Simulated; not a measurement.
All by the program, PBEsol, independent particles, without spin-orbit coupling, without spin polarisation; meshes and broadenings differ.

Problem. Order these by Drude plasma energy along the first axis, lowest first.
A. CoH3 (Pm-3m), 4.5 Å³ an atom
B. TiTe2 (P-3m1), 26.8 Å³ an atom
C. TiSi2 (Fddd), 14.0 Å³ an atom
D. TiCo (Pm-3m), 13.3 Å³ an atom

Solution. B (3.49 eV), A (4.64 eV), C (5.22 eV), D (5.70 eV).

For reference: TiCo, a metal, with a Drude term, main peak of the conductivity above 1 eV at 2.52 eV; CoH3, a metal, with a Drude term, main peak of the conductivity above 1 eV at 6.14 eV; TiTe2, a metal, with a Drude term, main peak of the conductivity above 1 eV at 7.20 eV; TiSi2, a metal, with a Drude term, main peak of the conductivity above 1 eV at 5.10 eV.

Measured cost of this study's runs, whether or not they are used above (cutoff 420 eV), on shared hosts:

| run | level | formula | atoms | k-mesh | dense mesh | hardware | wall time |
| --- | --- | --- | --- | --- | --- | --- | --- |
| SCF and bands | PBEsol | TiCo | 2 | 8×8×8 | – | 4 threads of Intel Xeon at 2.50GHz (Skylake/Cascade Lake) | 1.8 s |
| SCF and optical response | PBEsol | TiCo | 2 | 11×11×11 | 14×14×14 | 4 threads of Intel Xeon at 2.50GHz (Skylake/Cascade Lake) | 33 s |
| SCF and bands | PBE, spin-polarised | CoH3 | 4 | 9×9×9 | – | 2 threads of Arm Neoverse V1 | 2.3 s |
| SCF and optical response | PBEsol | CoH3 | 4 | 11×11×11 | 15×15×15 | 2 threads of Arm Neoverse V1 | 32 s |
| SCF and bands | PBEsol | TiTe2 | 3 | 7×7×4 | – | 4 threads of AMD EPYC 7B13 (Zen 3) | 1.5 s |
| SCF and optical response | PBEsol | TiTe2 | 3 | 10×10×5 | 9×9×5 | 4 threads of AMD EPYC 7B13 (Zen 3) | 3.2 min |
| SCF and bands | PBE | TiSi2 | 6 | 6×6×6 | – | 4 threads of Arm Neoverse V2 | 3.6 s |
| SCF and optical response | PBEsol | TiSi2 | 6 | 6×6×6 | 8×8×8 | 4 threads of Arm Neoverse V2 | 87 s |
